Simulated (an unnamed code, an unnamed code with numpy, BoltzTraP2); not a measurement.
# BN: gap and masses at several levels of theory, part 2 of 2

Which level of theory is worth its cost for the band edges of BN?

unnamed code; DFT PBEsol, scalar-relativistic, plane waves, PAW (the session's first sound run).

So far, gap (eV): step 3 (effective masses, PBEsol) 4.14; step 5 (LDA) 4.05; step 7 (PBE) 4.25.

The database entry behind the starting cell differs from later determinations by our own check (about 0.3 % short, minor phase), so it need not match the best structure at ambient conditions.

## (8) Self-consistent run, r2SCAN

The same cell under r2SCAN, with the cutoff that its files recommend.

This step: DFT r2SCAN, scalar-relativistic, plane waves, PAW (unnamed code).

The input, input.yaml:

```yaml
crystal:
  lattice:
    - [2.4982398241, 0.0, 0.0]
    - [-1.249119912, 2.1635391524, 0.0]
    - [0.0, 0.0, 6.6357]
  atoms:
    - { symbol: B, position: [0.3333333333, 0.6666666667, 0.25] }
    - { symbol: B, position: [0.6666666667, 0.3333333333, 0.75] }
    - { symbol: "N", position: [0.3333333333, 0.6666666667, 0.75] }
    - { symbol: "N", position: [0.6666666667, 0.3333333333, 0.25] }
kpoints:
  mp_grid: { grid: [12, 12, 4] }
hamiltonian:
  xc: r2scan
scf:
  occupations: { method: gaussian, width: 0.01 }
output:
  forces: true
  stress: true
  eigenvalues: true
  populations: true
```

On the command line:

```console
$ dft run input.yaml --threads 4 --pin off --max-ram 9216MiB --backend cpu --events-out ev --progress --plain --runs-dir out
```

Numbers of over 12 decimals in the logs are rounded to 6 here.

What it wrote:

```text
[...]
Crystal: 4 atoms, lattice volume = 35.866 Å³
Basis set: ecut = 500 eV, 883 PW (Γ), exchange–correlation on 80×80×200 points (64 copies of the dense FFT grid, shifted against one another)
Bands: 12, of which v1, the nominal top of the filled ones, is band 8 counted from 1 (7 counted from 0)
Symmetry: 24 space group operations
[...]
k-points: 57 of 576
[...]
k-point 2: bands = [... 4 lower, 3.2012, 3.2012, 3.2012, 3.2012, 12.6625, 12.6625, 17.0186, 17.0186]
  k-point 56: bands = [... 4 lower, -2.9558, -2.9558, 4.5232, 4.5232, 9.8359, 9.8359, 17.0721, 17.0721]
--- Löwdin populations: 4 sites ---
  site symbol       q [e]
     0      B      2.5589
     1      B      2.5589
     2      N      5.3828
     3      N      5.3828
  spilling = 0.007282 (of n_electrons = 16.000000)
[key lines of the parts left out:]
SCF converged after 7 iterations
Free energy (F): -1088.245210 eV
Fermi energy:    6.946209 eV
P = ⅓ Tr σ = 1.1287 GPa (11.287 kbar)
```

Wall time 1.3 s (4 threads of Intel Xeon Platinum 8259CL at 2.50GHz (Skylake/Cascade Lake), shared host); peak memory 0.47 GiB; 4.2 s of CPU time.

Numbers from this step:

| Quantity | Value |
| --- | --- |
| free energy | -1088.2452 eV |
| pressure | 1.129 GPa |
| energy per atom | -272.0613 eV |
| gap on the ground-state mesh | 4.846 eV |
| direct gap on the ground-state mesh | 5.286 eV |

At this level the gap is 4.85 eV on the k-mesh of the self-consistent run, which can miss the band edges.

## (9) Effective masses, r2SCAN

input.yaml, the sections that differ from step 8:

```yaml
scf:
  occupations: { method: gaussian, width: 0.01 }
  n_extra_bands: 10
output:
  eigenvalues: true
  eigenstates:
    kpoints:
      - [0.0, -0.5, 0.0]
      - [0.003180858, -0.501590429, 0.0]
      - [0.0, -0.497245296, 0.0]
      - [0.0, -0.5, 0.008448836]
      - [0.002249206, -0.499176733, 0.0]
      - [0.002249206, -0.503072473, 0.0]
      - [0.002249206, -0.501124603, 0.005974229]
      - [0.002249206, -0.501124603, -0.005974229]
      [... 204 more points cut here ...]
checkpoint:
  read: start.run
  write: ck
  compress: false
  write_wavefunctions: false
  write_every: 100000
# crystal, kpoints, hamiltonian: as in step 8
```

What it wrote:

```text
[...]
Crystal: 4 atoms, lattice volume = 35.866 Å³
Basis set: ecut = 500 eV, 883 PW (Γ), exchange–correlation on 80×80×200 points (64 copies of the dense FFT grid, shifted against one another)
Bands: 18, of which v1, the nominal top of the filled ones, is band 8 counted from 1 (7 counted from 0)
Symmetry: 24 space group operations
[...]
k-points: 57 of 576
[...]
--- Band table (eV; the first three rows and the last of 57) ---
  k-point 0: bands = [... 4 lower, 3.1819, 3.1819, 3.2207, 3.2207, 10.1619, 15.6318, 16.9534, 16.9534, ... 6 higher]
  k-point 1: bands = [... 4 lower, 3.1876, 3.1876, 3.2150, 3.2150, 10.8967, 14.6124, 16.9723, 16.9723, ... 6 higher]
  k-point 2: bands = [... 4 lower, 3.2013, 3.2013, 3.2013, 3.2013, 12.6626, 12.6626, 17.0186, 17.0186, ... 6 higher]
  k-point 56: bands = [... 4 lower, -2.9558, -2.9558, 4.5232, 4.5232, 9.8359, 9.8359, 17.0721, 17.0721, ... 6 higher]
[key lines of the parts left out:]
SCF converged after 2 iterations
Free energy (F): -1088.245210 eV
Fermi energy:    6.946221 eV
```

It took 2.5 s on 4 threads; peak memory 0.45 GiB; 9.2 s of CPU time.

Numbers from this step:

| Property | Result |
| --- | --- |
| gap | 4.797 eV |
| least direct gap at the extrema | 5.286 eV |

Principal masses from central differences at 0.008 and 0.03 1/Å; none where several bands meet, where no mass tensor could be fitted or where the gap at the point is too small for a parabola. Band extrema:

| band | point | k1 | k2 | k3 | valleys in the zone | degeneracy | E - E_VBM (eV) | direct gap there (eV) | m1 (m_e) | m2 (m_e) | m3 (m_e) | DOS mass of one valley (m_e) | conductivity mass (m_e) | non-parabolicity (1/eV) |
| --- | --- | --- | --- | --- | --- | --- | --- | --- | --- | --- | --- | --- | --- | --- |
| conduction | M | 0 | -0.5 | 0 | 3 | 1 | 4.797 | 5.286 | 0.25 | 2.03 | 3.15 | 1.17 | 0.623 | - |
| conduction | Γ | 0 | 0 | 0 | 1 | 1 | 5.59 | 6.941 | 0.272 | 0.828 | 0.828 | 0.572 | 0.493 | - |
| valence | Γ-K 0.91 | 0.3052 | 0.3045 | 0 | 6 | 1 | 0 | 5.435 | 0.556 | 2.96 | 6.29 | 2.18 | 1.31 | - |
| valence | H | 0.3333 | 0.3333 | -0.5 | 2 | 2 | -0.0489 | 5.313 | - | - | - | - | - | - |

The gap goes from 4.14 eV at the first level to 4.80 eV.

## (10) The levels side by side

This step: a comparison of the levels above (unnamed code with numpy post-processing).

Conductivity masses. Electrons: from the curvature at the edge. Holes: from the curvature at the edge. CPU times add up the ground-state, band and mass runs of each level on shared hosts; where the first level's ground state is a relaxation, they do not compare like with like.

| level | gap (eV) | VBM | CBM | electron conductivity mass (mₑ) | hole conductivity mass (mₑ) | CPU (s) |
| --- | --- | --- | --- | --- | --- | --- |
| PBEsol, PAW | 4.141 | Γ–K at 0.91 | M | 0.64 | 1.25 | 29 |
| LDA, PAW | 4.051 | Γ–K at 0.91 | M | 0.639 | 1.22 | 23 |
| PBE, PAW | 4.247 | Γ–K at 0.91 | M | 0.654 | 1.28 | 20 |
| r2SCAN, PAW | 4.797 | Γ–K at 0.91 | M | 0.623 | 1.31 | 32 |

## (11) What came out

```
PBEsol, PAW : gap 4.14 eV, Γ–K at 0.91 to M, electron conductivity mass 0.64 mₑ
LDA, PAW    : gap 4.05 eV, Γ–K at 0.91 to M, electron conductivity mass 0.639 mₑ
PBE, PAW    : gap 4.25 eV, Γ–K at 0.91 to M, electron conductivity mass 0.654 mₑ
r2SCAN, PAW : gap 4.80 eV, Γ–K at 0.91 to M, electron conductivity mass 0.623 mₑ
```

**Reading.** The electron mass moves less than the gap (0.62 to 0.65 mₑ), so the choice among these levels matters little for it. At the common cell the levels leave pressures from -2.9 to 5.1 GPa; each relaxed on its own would give another gap. Every level here is semilocal, and such functionals tend to give gaps that are too small, so their spread is no measure of the error. All levels share one cell, so the differences come from the level of theory, with the cutoffs and files that go with it.

[Launcher and loader lines and one remark on files are left out of these logs.]

[Logs are printed without paths, hosts, clocks, repeated set-up lines and the standing remarks that a program may print on its own settings, such as how far it seeks lower states.]

[Hosts, paths, dates, database ids (printed as entryN), source tags and the programs' standing remarks are cut or masked in the printed files.]
